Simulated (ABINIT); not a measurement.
# MgH2O2 (C2): a self-consistent loop beyond G0W0, cycle by cycle, part 3 of 3

Wanted: G0W0 and self-consistent gaps of MgH2O2 (C2), with the cost of the cycles.

ABINIT 10.8.3; LDA and many-body steps on it, plane waves. Known limits of the many-body steps: not at the basis limit; coarse k mesh.

So far. Step 10 (evGW, cycle 1): Against G0W0 in ABINIT (4×4×2 mesh, 63 bands, screening to 130.6 eV, Godby-Needs plasmon pole), the gap moves by +1.139 eV. Step 13 (evGW, cycle 2): Against the cycle before, the gap moves by +0.088 eV.

### Step 14. Screening, 4×4×2 mesh, 63 bands, screening to 130.6 eV

This step: RPA screening on LDA, plane waves, norm-conserving pseudopotentials.

Input file run.abi:

```
acell 3*1.0 Angstrom
rprim 
  2.757685000000 -1.585117000000 0.000000000000
  2.757685000000 1.585117000000 0.000000000000
  -0.421957000000 0.000000000000 4.872083000000
ntypat 3
znucl 12 1 8
natom 5
typat 1 2 2 3 3
xred 
  0.969525000000 0.030475000000 -0.000000000000
  0.192992000000 0.412424000000 0.592471000000
  0.587576000000 0.807008000000 0.407529000000
  0.283862000000 0.341340000000 0.784642000000
  0.658660000000 0.716138000000 0.215358000000
pp_dirpath "pseudos"
pseudos "Mg.upf, H.upf, O.upf"
ecut 38
ngkpt 4 4 2
nshiftk 1
shiftk 0 0 0
kptopt 1
chksymbreak 0
istwfk *1
occopt 1
irdwfk 1
optdriver 3
nband 63
ecuteps 4.8
inclvkb 2
awtr 1
symchi 1
gwcalctyp 10
mbpt_sciss 4.639 eV
nqptdm 1
qptdm 
  0 0 0
indata_prefix "in"
outdata_prefix "out"
tmpdata_prefix "tmp"
```

The run is started by

```console
> OMP_NUM_THREADS=1 mpirun -n 8 abinit run.abi > log
```

Numbers of over 12 decimals in the logs are rounded to 6 here.

The log of the run:

```text
.Version 10.8.3 of ABINIT. v10.8.2 released Aug 2026.

 Symmetries : space group C2 (#  5); Bravais mC (1-face-center monocl.)
[... echo of the input left out ...]
== DATASET  1 ==================================================================
-   mpi_nproc: 8, omp_nthreads: 1 (-1 if OMP is not activated)

--- !DatasetInfo
iteration_state: {dtset: 1, }
dimensions: {natom: 5, nkpt: 14, mband: 63, nsppol: 1, nspinor: 1, nspden: 1, mpw: 3246, }
cutoff_energies: {ecut:  38.0, pawecutdg:  -1.0, }
[...]
[... chi0 elements left out ...]
 For q-point:  0.000010 0.000020 0.000030
  dielectric constant =   2.1525
  dielectric constant without local fields =   2.2884

  Average fulfillment of the sum rule on Im[epsilon] for q-point    1 :     55.49  [%]
[... wings left out ...]
== END DATASET(S) ==============================================================
================================================================================

 -outvars: echo values of variables after computation  --------
           etotal      0.0000000000E+00
            nband          63
             nkpt          14
          spgroup           5
 [... the other variables as echoed above ...]

 Calculation completed.
```

Elapsed: 4.3 s, on 8 MPI ranks of Arm Neoverse V1, shared host; peak memory 1 GiB; 34 s of CPU time.

Numbers from this step:

```
ε∞ with local fields, on this mesh, along the program's q direction : 2.152
the same without local fields                                       : 2.288
plasma frequency                                                    : 27.87 eV
plane waves in the screening matrix                                 : 137
```

This screening uses the functional's bands under a rigid shift, the mean opening of the cycle before.

### Step 15. Screening, 4×4×2 mesh, 63 bands, screening to 130.6 eV

This step: RPA screening on LDA from quasiparticle energies, plane waves, norm-conserving pseudopotentials.

run.abi, as its differences from that of step 14:

```diff
@@ -32,7 +32,19 @@
 symchi 1
+irdqps 1
 gwcalctyp 10
-mbpt_sciss 4.639 eV
-nqptdm 1
+nqptdm 13
 qptdm 
-  0 0 0
+  0.2500000000 0.0000000000 0.0000000000
+  0.5000000000 0.0000000000 0.0000000000
+  0.2500000000 0.2500000000 0.0000000000
+  0.5000000000 0.2500000000 0.0000000000
+  -0.2500000000 0.2500000000 0.0000000000
+  0.5000000000 0.5000000000 0.0000000000
+  0.0000000000 0.0000000000 0.5000000000
+  0.2500000000 0.0000000000 0.5000000000
+  0.5000000000 0.0000000000 0.5000000000
+  0.2500000000 0.2500000000 0.5000000000
+  0.5000000000 0.2500000000 0.5000000000
+  -0.2500000000 0.2500000000 0.5000000000
+  0.5000000000 0.5000000000 0.5000000000
 indata_prefix "in"
```

Input file mrgscr.stdin:

```
2
merged
q0_SCR
out_SCR
1
```

The run is started by

```console
> OMP_NUM_THREADS=1 mpirun -n 8 abinit run.abi > log; mrgscr < mrgscr.stdin
```

The log of the run:

```text
.Version 10.8.3 of ABINIT. v10.8.2 released Aug 2026.

 Symmetries : space group C2 (#  5); Bravais mC (1-face-center monocl.)
[... echo of the input left out ...]
== DATASET  1 ==================================================================
-   mpi_nproc: 8, omp_nthreads: 1 (-1 if OMP is not activated)

--- !DatasetInfo
iteration_state: {dtset: 1, }
dimensions: {natom: 5, nkpt: 14, mband: 63, nsppol: 1, nspinor: 1, nspden: 1, mpw: 3246, }
cutoff_energies: {ecut:  38.0, pawecutdg:  -1.0, }
[...]
q-point number  1        q = ( 0.250000, 0.000000, 0.000000) [r.l.u.]
--------------------------------------------------------------------------------
[... chi0 elements left out ...]
  Average fulfillment of the sum rule on Im[epsilon] for q-point    2 :     64.16  [%]

--------------------------------------------------------------------------------
  q-point number  2        q = ( 0.500000, 0.000000, 0.000000) [r.l.u.]
--------------------------------------------------------------------------------
[... chi0 elements left out ...]
  Average fulfillment of the sum rule on Im[epsilon] for q-point    3 :     57.00  [%]

 [... 11 further q-points ...]
```

Elapsed: 12 s, on 8 MPI ranks; peak memory 1.2 GiB; 94 s of CPU time.

This step gave:

```
plasma frequency                    : 27.87 eV
plane waves in the screening matrix : 137
```

This screening reads the quasiparticle levels of the cycle before.

### Step 16. evGW, cycle 3

This step: evGW on LDA, plane waves, norm-conserving pseudopotentials.

run.abi, as its differences from that of step 15:

```diff
@@ -26,12 +26,10 @@
 irdwfk 1
-optdriver 3
+optdriver 4
 nband 63
-ecuteps 4.8
-inclvkb 2
-awtr 1
-symchi 1
-irdqps 1
 gwcalctyp 10
-nqptdm 13
-qptdm 
+ecutsigx 38
+symsigma 1
+nkptgw 14
+kptgw 
+  0.0000000000 0.0000000000 0.0000000000
   0.2500000000 0.0000000000 0.0000000000
@@ -49,2 +47,21 @@
   0.5000000000 0.5000000000 0.5000000000
+bdgw 
+  7 16
+  7 16
+  7 16
+  7 16
+  7 16
+  7 16
+  7 16
+  7 16
+  7 16
+  7 16
+  7 16
+  7 16
+  7 16
+  7 16
+ecuteps 4.8
+irdscr 1
+ppmodel 1
+irdqps 1
 indata_prefix "in"
```

The run is started by

```console
> OMP_NUM_THREADS=1 mpirun -n 8 abinit run.abi > log
```

The log of the run:

```text
.Version 10.8.3 of ABINIT. v10.8.2 released Aug 2026.

 Symmetries : space group C2 (#  5); Bravais mC (1-face-center monocl.)
[... echo of the input left out ...]
== DATASET  1 ==================================================================
-   mpi_nproc: 8, omp_nthreads: 1 (-1 if OMP is not activated)

--- !DatasetInfo
iteration_state: {dtset: 1, }
dimensions: {natom: 5, nkpt: 14, mband: 63, nsppol: 1, nspinor: 1, nspden: 1, mpw: 3246, }
cutoff_energies: {ecut:  38.0, pawecutdg:  -1.0, }
[...]
.  kptgw no:  3; Maximum DeltaE = (   0.003   0.000) for band index:  3
[...]
.  kptgw no: 13; Maximum DeltaE = (  -0.005  -0.000) for band index:  1
.  kptgw no: 14; Maximum DeltaE = (  -0.005  -0.000) for band index:  2

== END DATASET(S) ==============================================================
================================================================================

 -outvars: echo values of variables after computation  --------
           etotal      0.0000000000E+00
            nband          63
             nkpt          14
          spgroup           5
 [... the other variables as echoed above ...]

 Calculation completed.
```

It took 36 s on 8 MPI ranks; peak memory 2.1 GiB.

This step gave:

- quasiparticle gap on the mesh: 8.114 eV
- gap of the density functional on the mesh: 3.968 eV
- k of the valence top: 0, 0, 0
- k of the conduction bottom: 0, 0, 0
- least direct quasiparticle gap on the computed points: 8.114 eV

Against the cycle before, the gap moves by +0.011 eV.

### Step 17. Screening, 4×4×2 mesh, 63 bands, screening to 130.6 eV

This step: RPA screening on LDA, plane waves, norm-conserving pseudopotentials.

Input file run.abi:

```
acell 3*1.0 Angstrom
rprim 
  2.757685000000 -1.585117000000 0.000000000000
  2.757685000000 1.585117000000 0.000000000000
  -0.421957000000 0.000000000000 4.872083000000
ntypat 3
znucl 12 1 8
natom 5
typat 1 2 2 3 3
xred 
  0.969525000000 0.030475000000 -0.000000000000
  0.192992000000 0.412424000000 0.592471000000
  0.587576000000 0.807008000000 0.407529000000
  0.283862000000 0.341340000000 0.784642000000
  0.658660000000 0.716138000000 0.215358000000
pp_dirpath "pseudos"
pseudos "Mg.upf, H.upf, O.upf"
ecut 38
ngkpt 4 4 2
nshiftk 1
shiftk 0 0 0
kptopt 1
chksymbreak 0
istwfk *1
occopt 1
irdwfk 1
optdriver 3
nband 63
ecuteps 4.8
inclvkb 2
awtr 1
symchi 1
gwcalctyp 10
mbpt_sciss 4.650 eV
nqptdm 1
qptdm 
  0 0 0
indata_prefix "in"
outdata_prefix "out"
tmpdata_prefix "tmp"
```

The log of the run:

```text
.Version 10.8.3 of ABINIT. v10.8.2 released Aug 2026.

 Symmetries : space group C2 (#  5); Bravais mC (1-face-center monocl.)
[... echo of the input left out ...]
== DATASET  1 ==================================================================
-   mpi_nproc: 8, omp_nthreads: 1 (-1 if OMP is not activated)

--- !DatasetInfo
iteration_state: {dtset: 1, }
dimensions: {natom: 5, nkpt: 14, mband: 63, nsppol: 1, nspinor: 1, nspden: 1, mpw: 3246, }
cutoff_energies: {ecut:  38.0, pawecutdg:  -1.0, }
[...]
[... chi0 elements left out ...]
 For q-point:  0.000010 0.000020 0.000030
  dielectric constant =   2.1518
  dielectric constant without local fields =   2.2875

  Average fulfillment of the sum rule on Im[epsilon] for q-point    1 :     55.50  [%]
[... wings left out ...]
== END DATASET(S) ==============================================================
================================================================================

 -outvars: echo values of variables after computation  --------
           etotal      0.0000000000E+00
            nband          63
             nkpt          14
          spgroup           5
 [... the other variables as echoed above ...]

 Calculation completed.
```

It took 4.3 s on 8 MPI ranks; peak memory 1 GiB.

This step gave:

| Property | Result |
| --- | --- |
| ε∞ with local fields, on this mesh, along the program's q direction | 2.152 |
| the same without local fields | 2.288 |
| plasma frequency | 27.87 eV |
| plane waves in the screening matrix | 137 |

This screening uses the functional's bands under a rigid shift, the mean opening of the cycle before.

### Step 18. Screening, 4×4×2 mesh, 63 bands, screening to 130.6 eV

This step: RPA screening on LDA from quasiparticle energies, plane waves, norm-conserving pseudopotentials.

run.abi, as its differences from that of step 17:

```diff
@@ -32,7 +32,19 @@
 symchi 1
+irdqps 1
 gwcalctyp 10
-mbpt_sciss 4.650 eV
-nqptdm 1
+nqptdm 13
 qptdm 
-  0 0 0
+  0.2500000000 0.0000000000 0.0000000000
+  0.5000000000 0.0000000000 0.0000000000
+  0.2500000000 0.2500000000 0.0000000000
+  0.5000000000 0.2500000000 0.0000000000
+  -0.2500000000 0.2500000000 0.0000000000
+  0.5000000000 0.5000000000 0.0000000000
+  0.0000000000 0.0000000000 0.5000000000
+  0.2500000000 0.0000000000 0.5000000000
+  0.5000000000 0.0000000000 0.5000000000
+  0.2500000000 0.2500000000 0.5000000000
+  0.5000000000 0.2500000000 0.5000000000
+  -0.2500000000 0.2500000000 0.5000000000
+  0.5000000000 0.5000000000 0.5000000000
 indata_prefix "in"
```

mrgscr.stdin is that of step 15.

The run is started by

```console
> OMP_NUM_THREADS=1 mpirun -n 8 abinit run.abi > log; mrgscr < mrgscr.stdin
```

The log of the run:

```text
.Version 10.8.3 of ABINIT. v10.8.2 released Aug 2026.

 Symmetries : space group C2 (#  5); Bravais mC (1-face-center monocl.)
[... echo of the input left out ...]
== DATASET  1 ==================================================================
-   mpi_nproc: 8, omp_nthreads: 1 (-1 if OMP is not activated)

--- !DatasetInfo
iteration_state: {dtset: 1, }
dimensions: {natom: 5, nkpt: 14, mband: 63, nsppol: 1, nspinor: 1, nspden: 1, mpw: 3246, }
cutoff_energies: {ecut:  38.0, pawecutdg:  -1.0, }
[...]
q-point number  1        q = ( 0.250000, 0.000000, 0.000000) [r.l.u.]
--------------------------------------------------------------------------------
[... chi0 elements left out ...]
  Average fulfillment of the sum rule on Im[epsilon] for q-point    2 :     64.17  [%]

--------------------------------------------------------------------------------
  q-point number  2        q = ( 0.500000, 0.000000, 0.000000) [r.l.u.]
--------------------------------------------------------------------------------
[... chi0 elements left out ...]
  Average fulfillment of the sum rule on Im[epsilon] for q-point    3 :     57.01  [%]

 [... 11 further q-points ...]
```

It took 12 s on 8 MPI ranks; peak memory 1.2 GiB; 95 s of CPU time.

Numbers from this step:

- plasma frequency: 27.87 eV
- plane waves in the screening matrix: 137

This screening reads the quasiparticle levels of the cycle before.

### Step 19. evGW, cycle 4

This step: evGW on LDA, plane waves, norm-conserving pseudopotentials.

run.abi, as its differences from that of step 18:

```diff
@@ -26,12 +26,10 @@
 irdwfk 1
-optdriver 3
+optdriver 4
 nband 63
-ecuteps 4.8
-inclvkb 2
-awtr 1
-symchi 1
-irdqps 1
 gwcalctyp 10
-nqptdm 13
-qptdm 
+ecutsigx 38
+symsigma 1
+nkptgw 14
+kptgw 
+  0.0000000000 0.0000000000 0.0000000000
   0.2500000000 0.0000000000 0.0000000000
@@ -49,2 +47,21 @@
   0.5000000000 0.5000000000 0.5000000000
+bdgw 
+  7 16
+  7 16
+  7 16
+  7 16
+  7 16
+  7 16
+  7 16
+  7 16
+  7 16
+  7 16
+  7 16
+  7 16
+  7 16
+  7 16
+ecuteps 4.8
+irdscr 1
+ppmodel 1
+irdqps 1
 indata_prefix "in"
```

The run is started by

```console
> OMP_NUM_THREADS=1 mpirun -n 8 abinit run.abi > log
```

The log of the run:

```text
.Version 10.8.3 of ABINIT. v10.8.2 released Aug 2026.

 Symmetries : space group C2 (#  5); Bravais mC (1-face-center monocl.)
[... echo of the input left out ...]
== DATASET  1 ==================================================================
-   mpi_nproc: 8, omp_nthreads: 1 (-1 if OMP is not activated)

--- !DatasetInfo
iteration_state: {dtset: 1, }
dimensions: {natom: 5, nkpt: 14, mband: 63, nsppol: 1, nspinor: 1, nspden: 1, mpw: 3246, }
cutoff_energies: {ecut:  38.0, pawecutdg:  -1.0, }
[...]
.  kptgw no:  3; Maximum DeltaE = (   0.001   0.002) for band index:  4
[...]
.  kptgw no: 13; Maximum DeltaE = (  -0.001   0.000) for band index:  1
.  kptgw no: 14; Maximum DeltaE = (  -0.001  -0.000) for band index:  1

== END DATASET(S) ==============================================================
================================================================================

 -outvars: echo values of variables after computation  --------
           etotal      0.0000000000E+00
            nband          63
             nkpt          14
          spgroup           5
 [... the other variables as echoed above ...]

 Calculation completed.
```

The job ended after 36 s (8 MPI ranks; peak memory 2.1 GiB; 4.8 min of CPU time).

This step gave:

```yaml
quasiparticle_gap_on_the_mesh: 8.114 eV
gap_of_the_density_functional_on_the_mesh: 3.968 eV
k_of_the_valence_top: 0, 0, 0
k_of_the_conduction_bottom: 0, 0, 0
least_direct_quasiparticle_gap_on_the_computed_points: 8.114 eV
```

Against the cycle before, the gap moves by +0.000 eV.

### Step 20. The runs together

Times are wall times on 8 MPI ranks of Arm Neoverse V1, shared host, good to a factor of about two. A run's time includes the screening step that it read.

```tsv
run	mesh	bands	screening cutoff (eV)	DFT gap (eV)	gap on the mesh (eV)	direct (eV)	ε∞ used	time
G0W0	4×4×2	63	130.6	3.968	6.876	6.876	2.60	17 s
evGW0, cycle 1	4×4×2	63	130.6	3.968	7.447	7.447	2.60	50 s
evGW0, cycle 2	4×4×2	63	130.6	3.968	7.321	7.321	2.60	50 s
evGW0, cycle 3	4×4×2	63	130.6	3.968	7.319	7.319	2.60	50 s
evGW, cycle 1	4×4×2	63	130.6	3.968	8.015	8.015	2.21	52 s
evGW, cycle 2	4×4×2	63	130.6	3.968	8.103	8.103	2.16	53 s
evGW, cycle 3	4×4×2	63	130.6	3.968	8.114	8.114	2.15	52 s
evGW, cycle 4	4×4×2	63	130.6	3.968	8.114	8.114	2.15	53 s
```

### Step 21. Results

```json
{
 "G0W0": "6.876 eV",
 "evGW0, cycle 1": "7.447 eV",
 "evGW0, cycle 2": "7.321 eV",
 "evGW0, cycle 3": "7.319 eV",
 "evGW, cycle 1": "8.015 eV",
 "evGW, cycle 2": "8.103 eV",
 "evGW, cycle 3": "8.114 eV",
 "evGW, cycle 4": "8.114 eV",
 "known limits": "not at the basis limit; coarse k mesh"
}
```

**Reading.** Only the bands that the input lists are updated; the others, empty or deep, keep the functional's energies or take a rigid shift. The evGW loop starts from the last levels of evGW0, so its cycles and time come on top of those. evGW0 ends at 7.32 eV, +0.44 eV from G0W0, after 3 cycles that took 1.8 min beside the first screening; the last moved the gap by 0.002 eV. evGW ends at 8.11 eV, +1.24 eV from G0W0, after 4 cycles that took 3.5 min beside the first screening; the last moved the gap by 0.000 eV. The first cycle of evGW0 takes the full correction, without the factor Z, so it overshoots the one-shot value. Bands and cutoff are finite, so the gap is not at the basis limit. The miss can reach some tenths of an eV and take either sign; the mesh is an error of its own. The 4×4×2 mesh is coarse for this cell, which bears on the long-range parts of exchange and screening. In the updated screening the q = 0 part is built from Kohn-Sham bands under a rigid shift, the other q from the quasiparticle levels.

[Paths, hosts, dates, memory and timing lines, banners, echoed tables and standing remarks are left out of the program output.]

[Logs are printed without paths, hosts, clocks, repeated set-up lines and the standing remarks that a program may print on its own settings, such as how far it seeks lower states.]

[Runs of the session that timed out or met a known fault of the program may be left out.]

[Hosts, paths, dates, database ids (printed as entryN), source tags and the programs' standing remarks are cut or masked in the printed files.]

[G0W0 gaps are taken among the corrected bands and points alone; a level outside them can change the order at an edge.]

[Where the unnamed code stands beside ABINIT at settings called matched, ABINIT's density can come from a denser mesh and the files from another edition; pairs whose starting gaps differed by over 0.03 eV were left out, so agreement reads better than it is.]
